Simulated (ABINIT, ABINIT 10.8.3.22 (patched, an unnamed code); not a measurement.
# Quasiparticle gap of BP (F-43m) in ABINIT

Aim: the G0W0 gap of BP (F-43m) on PBE, step by step.

Main program and level: ABINIT 10.8.3.22 (patched build); PBE and many-body steps on it, plane waves.

Report form: the programs' logs are mostly left out.

### Step 1. The structure

It takes space group F-43m (No. 216, cubic). The conventional cell has a = 4.538 Å, b = 4.538 Å, c = 4.538 Å, α = 90.00°, β = 90.00°, γ = 90.00°. B has 4 P at 1.97 Å nearest. P has 4 B at 1.97 Å nearest. Farther neighbours are not listed.

The cell and positions come from the Crystallography Open Database and are kept as given unless a step says otherwise.

### Step 2. Ground state

This step: ABINIT 10.8.3.22 (patched build); DFT, PBE, plane waves, norm-conserving pseudopotentials.

The ground-state density comes first.

run.abi

```
acell 3*1.0 Angstrom
rprim 
  0.000000000000 2.269000000000 2.269000000000
  2.269000000000 0.000000000000 2.269000000000
  2.269000000000 2.269000000000 0.000000000000
ntypat 2
znucl 5 15
natom 2
typat 1 2
xred 
  0.000000000000 0.000000000000 0.000000000000
  0.250000000000 0.250000000000 0.250000000000
pp_dirpath "pseudos"
pseudos "B.upf, P.upf"
ecut 34
ngkpt 8 8 8
nshiftk 1
shiftk 0 0 0
kptopt 1
chksymbreak 0
nband 9
occopt 1
tolvrs 1e-10
nstep 60
prtwf 0
optforces 0
optstress 0
indata_prefix "in"
outdata_prefix "out"
tmpdata_prefix "tmp"
```

Launch:

```sh
$ abinit run.abi > log
```

Elapsed: 8.4 s, on 1 MPI rank of Arm Neoverse V2, shared host; peak memory 0.06 GiB.

Numbers from this step:

| Item | Value |
| --- | --- |
| total energy | -269.3032 eV |
| gap | 1.280 eV |
| k of the valence top | 0, 0, 0 |
| k of the conduction bottom | 0.375, 0.375, 0 |
| least direct gap | 3.407 eV |

The gap is indirect, with the least direct gap 2.13 eV higher.

### Step 3. Bands along the symmetry lines

Levels along a band path, at the cheap level, show where the edges lie and whether the meshes to come will hold them.

run.abi

```
acell 3*1.0 Angstrom
rprim 
  0.000000000000 2.269000000000 2.269000000000
  2.269000000000 0.000000000000 2.269000000000
  2.269000000000 2.269000000000 0.000000000000
ntypat 2
znucl 5 15
natom 2
typat 1 2
xred 
  0.000000000000 0.000000000000 0.000000000000
  0.250000000000 0.250000000000 0.250000000000
pp_dirpath "pseudos"
pseudos "B.upf, P.upf"
ecut 34
iscf -2
irdden 1
kptopt 0
nkpt 50
kpt 
  0.00000000 0.00000000 0.00000000
  -0.06250000 -0.06250000 0.00000000
  -0.12500000 -0.12500000 0.00000000
  -0.18750000 -0.18750000 0.00000000
  -0.25000000 -0.25000000 0.00000000
  -0.31250000 -0.31250000 0.00000000
  -0.37500000 -0.37500000 0.00000000
  -0.43750000 -0.43750000 0.00000000
  -0.50000000 -0.50000000 0.00000000
  -0.48437500 -0.48437500 0.03125000
  -0.46875000 -0.46875000 0.06250000
  -0.45312500 -0.45312500 0.09375000
  -0.43750000 -0.43750000 0.12500000
  -0.42187500 -0.42187500 0.15625000
  -0.40625000 -0.40625000 0.18750000
  -0.39062500 -0.39062500 0.21875000
  -0.37500000 -0.37500000 0.25000000
  -0.37500000 0.00000000 0.37500000
  -0.32812500 0.00000000 0.32812500
  -0.28125000 0.00000000 0.28125000
  -0.23437500 0.00000000 0.23437500
  -0.18750000 0.00000000 0.18750000
  -0.14062500 0.00000000 0.14062500
  -0.09375000 0.00000000 0.09375000
  -0.04687500 0.00000000 0.04687500
  0.00000000 0.00000000 0.00000000
  0.00000000 0.00000000 0.06250000
  0.00000000 0.00000000 0.12500000
  0.00000000 0.00000000 0.18750000
  0.00000000 0.00000000 0.25000000
  0.00000000 0.00000000 0.31250000
  0.00000000 0.00000000 0.37500000
  0.00000000 0.00000000 0.43750000
  0.00000000 0.00000000 0.50000000
  -0.06250000 -0.03125000 0.46875000
  -0.12500000 -0.06250000 0.43750000
  -0.18750000 -0.09375000 0.40625000
  -0.25000000 -0.12500000 0.37500000
  -0.31250000 -0.15625000 0.34375000
  -0.37500000 -0.18750000 0.31250000
  -0.43750000 -0.21875000 0.28125000
  -0.50000000 -0.25000000 0.25000000
  -0.50000000 -0.28125000 0.21875000
  -0.50000000 -0.31250000 0.18750000
  -0.50000000 -0.34375000 0.15625000
  -0.50000000 -0.37500000 0.12500000
  -0.50000000 -0.40625000 0.09375000
  -0.50000000 -0.43750000 0.06250000
  -0.50000000 -0.46875000 0.03125000
  -0.50000000 -0.50000000 0.00000000
istwfk *1
nband 11
nbdbuf 2
tolwfr 1e-08
nstep 40
prtwf 0
prtvol 0
indata_prefix "in"
outdata_prefix "out"
tmpdata_prefix "tmp"
```

Launch:

```sh
$ abinit run.abi > log
```

Wall time 8.1 s (1 MPI rank); peak memory 0.07 GiB.

This step gave:

| Quantity | Value |
| --- | --- |
| gap | 1.260 eV |
| k of the valence top | 0, 0, 0 |
| k of the conduction bottom | -0.4375, -0.4375, 0 |
| least direct gap | 3.407 eV |

The gap is 1.260 eV, −0.020 eV from the run before at this level.

Electronic bands along the path, in eV, zero at the top of the highest filled band; v1 is the highest filled band, c1 the lowest empty one:

```tsv
point	v4	v3	v2	v1	c1	c2	c3	c4
Γ	-15.46	0.00	0.00	0.00	3.41	3.41	3.41	7.36
halfway	-13.98	-3.69	-2.73	-2.73	1.82	4.96	7.71	7.71
X	-10.61	-8.58	-4.11	-4.11	1.35	1.67	12.07	12.07
halfway	-10.55	-8.46	-5.05	-3.96	1.65	3.01	11.32	11.62
U	-10.61	-8.16	-6.22	-3.50	2.16	6.00	9.71	10.59
jump to K	-10.61	-8.16	-6.22	-3.50	2.16	6.00	9.71	10.59
halfway	-13.81	-4.91	-3.87	-1.08	4.56	5.09	6.13	8.30
Γ	-15.46	0.00	0.00	0.00	3.41	3.41	3.41	7.36
halfway	-14.35	-4.84	-1.12	-1.12	4.00	4.76	4.76	9.60
L	-12.14	-9.03	-1.76	-1.76	3.78	4.72	4.72	10.13
halfway	-11.48	-8.44	-4.52	-3.11	4.19	5.20	8.29	9.77
W	-10.33	-8.05	-5.67	-5.47	5.33	6.77	7.23	7.45
halfway	-10.48	-8.36	-4.93	-4.86	2.90	3.37	10.21	10.99
X	-10.61	-8.58	-4.11	-4.11	1.35	1.67	12.07	12.07
```

### Step 4. Empty states on the mesh, 6×6×6 mesh, 24 bands

The sums over transitions need many empty states on a uniform mesh; this step solves for them.

run.abi

```
acell 3*1.0 Angstrom
rprim 
  0.000000000000 2.269000000000 2.269000000000
  2.269000000000 0.000000000000 2.269000000000
  2.269000000000 2.269000000000 0.000000000000
ntypat 2
znucl 5 15
natom 2
typat 1 2
xred 
  0.000000000000 0.000000000000 0.000000000000
  0.250000000000 0.250000000000 0.250000000000
pp_dirpath "pseudos"
pseudos "B.upf, P.upf"
ecut 34
ngkpt 6 6 6
nshiftk 1
shiftk 0 0 0
kptopt 1
chksymbreak 0
iscf -2
irdden 1
istwfk *1
nband 24
nbdbuf 4
tolwfr 1e-09
nstep 60
prtvol 0
indata_prefix "in"
outdata_prefix "out"
tmpdata_prefix "tmp"
```

Launch:

```sh
$ abinit run.abi > log
```

Run time: 6.7 s. Hardware: 1 MPI rank; peak memory 0.06 GiB.

Numbers from this step:

```
gap                                                           : 1.347 eV
k of the valence top                                          : 0, 0, 0
k of the conduction bottom                                    : 0.5, 0.5, 0
least direct gap                                              : 3.407 eV
k points computed                                             : 16
lowest point of the top converged band, above the valence top : 30.59 eV
```

On this mesh the gap is 1.347 eV. The earlier step found 1.280 eV, so this mesh misses an edge.

### Step 5. Screening, 6×6×6 mesh, 20 bands, screening to 98 eV

The RPA dielectric matrix is built and inverted for each q.

This step: RPA screening on PBE, plane waves, norm-conserving pseudopotentials.

Changes to run.abi since step 4:

```diff
@@ -20,10 +20,11 @@
 chksymbreak 0
-iscf -2
-irdden 1
 istwfk *1
-nband 24
-nbdbuf 4
-tolwfr 1e-09
-nstep 60
-prtvol 0
+occopt 1
+irdwfk 1
+optdriver 3
+nband 20
+ecuteps 3.6
+inclvkb 2
+awtr 1
+symchi 1
 indata_prefix "in"
```

Launch:

```sh
$ abinit run.abi > log
```

Elapsed: 13 s, on 1 MPI rank; peak memory 0.14 GiB.

Numbers from this step:

- ε∞ with local fields, on this mesh, along the program's q direction: 9.713
- the same without local fields: 10.64
- plasma frequency: 21.73 eV
- plane waves in the screening matrix: 59

Local fields lower ε∞ by 9 %.

### Step 6. Self-energy, 6×6×6 mesh, 20 bands, screening to 98 eV

The self-energy is evaluated for the states that the input lists, and the levels follow from it, in one-shot runs by the linearised quasiparticle equation.

This step: G0W0 on PBE, plane waves, norm-conserving pseudopotentials.

Changes to run.abi since step 5:

```diff
@@ -23,8 +23,17 @@
 irdwfk 1
-optdriver 3
+optdriver 4
 nband 20
+gwcalctyp 0
+ecutsigx 34
+symsigma 1
+nkptgw 2
+kptgw 
+  0.0000000000 0.0000000000 0.0000000000
+  0.5000000000 0.5000000000 0.0000000000
+bdgw 
+  2 7
+  3 6
 ecuteps 3.6
-inclvkb 2
-awtr 1
-symchi 1
+irdscr 1
+ppmodel 1
 indata_prefix "in"
```

Launch:

```sh
$ abinit run.abi > log
```

Elapsed: 2.7 s, on 1 MPI rank; peak memory 0.14 GiB.

Numbers from this step:

```yaml
g0w0_gap_on_the_points_computed: 1.934 eV
starting_gap_on_the_mesh: 1.347 eV
k_of_the_valence_top: 0, 0, 0
k_of_the_conduction_bottom: 0.5, 0.5, 0
z_at_the_valence_top: 0.798
z_at_the_conduction_bottom: 0.81
least_direct_g0w0_gap_on_the_computed_points: 4.256 eV
```

The gap on the mesh goes from 1.35 eV to 1.93 eV, a correction of +0.59 eV. The start differs from the 1.28 eV found before because the two sample other k points.

Limits: finite bands, cutoff and mesh. v1 is the top filled band, c1 the lowest empty one. Levels before and after the correction, in eV, zero at the valence-band top of each column:

```tsv
	conduction bottom	valence top
Kohn-Sham	1.35	0.00
G0W0	1.93	0.00
```

```tsv
	level	energy (eV)
Kohn-Sham	Γ v3-v1	0.000
Kohn-Sham	Γ c1-c3	3.407
Kohn-Sham	(0.5 0.5 0) v2-v1	-4.114
Kohn-Sham	(0.5 0.5 0) c1	1.347
Kohn-Sham	(0.5 0.5 0) c2	1.667
G0W0	Γ v3-v1	0.000
G0W0	Γ c1-c3	4.256
G0W0	(0.5 0.5 0) v2-v1	-4.434
G0W0	(0.5 0.5 0) c1	1.934
G0W0	(0.5 0.5 0) c2	2.310
```

### Step 7. Where the time went

Times are wall times on 1 MPI rank of Arm Neoverse V2, shared host, good to a factor of about two.

```tsv
step	time	share	memory (GiB)
ground state	8.4 s	22 %	0.06
bands along the symmetry lines	8.1 s	21 %	0.07
empty states on the mesh	6.7 s	17 %	0.06
screening	13 s	33 %	0.14
self-energy	2.7 s	7 %	0.14
```

### Step 8. Results

| Quantity | Value |
| --- | --- |
| PBE gap | 1.26 eV, indirect |
| G0W0 gap on the mesh | 1.93 eV |
| G0W0 gap over the zone (rigid shift) | 1.85 eV |
| GW settings | 6×6×6 mesh, 20 bands, screening to 98 eV, Godby-Needs plasmon pole |
| known limits | not at the basis limit |

In words: G0W0 moves the gap on the mesh from 1.35 eV to 1.93 eV (+0.59 eV), with Z of 0.80 and 0.81 at the edges. The mesh misses the band edges by 0.09 eV in all; a rigid shift gives 1.85 eV for the zone. Local fields lower the RPA ε∞ on this mesh from 10.64 to 9.71. Only 2 of the mesh's irreducible points were corrected, so a valley elsewhere could overtake. The dearest step here is «screening». Bands and cutoff are finite, so the gap is not at the basis limit. The miss can reach some tenths of an eV and take either sign; the mesh is an error of its own. In the G0W0 run levels were corrected at 2 k points alone, so a gap called «on the mesh» is the least over those, and an edge elsewhere would be missed. A denser mesh or path gives a starting gap of 1.26 eV: the GW mesh misses a band edge, so its gaps are not the fundamental one.

[Paths, hosts, dates, memory and timing lines, banners, echoed tables and standing remarks are left out of the program output.]

[Logs are printed without paths, hosts, clocks, repeated set-up lines and the standing remarks that a program may print on its own settings, such as how far it seeks lower states.]

[Runs of the session that timed out or met a known fault of the program may be left out.]

[Hosts, paths, dates, database ids (printed as entryN), source tags and the programs' standing remarks are cut or masked in the printed files.]

[G0W0 gaps are taken among the corrected bands and points alone; a level outside them can change the order at an edge.]

[Where the unnamed code stands beside ABINIT at settings called matched, ABINIT's density can come from a denser mesh and the files from another edition; pairs whose starting gaps differed by over 0.03 eV were left out, so agreement reads better than it is.]
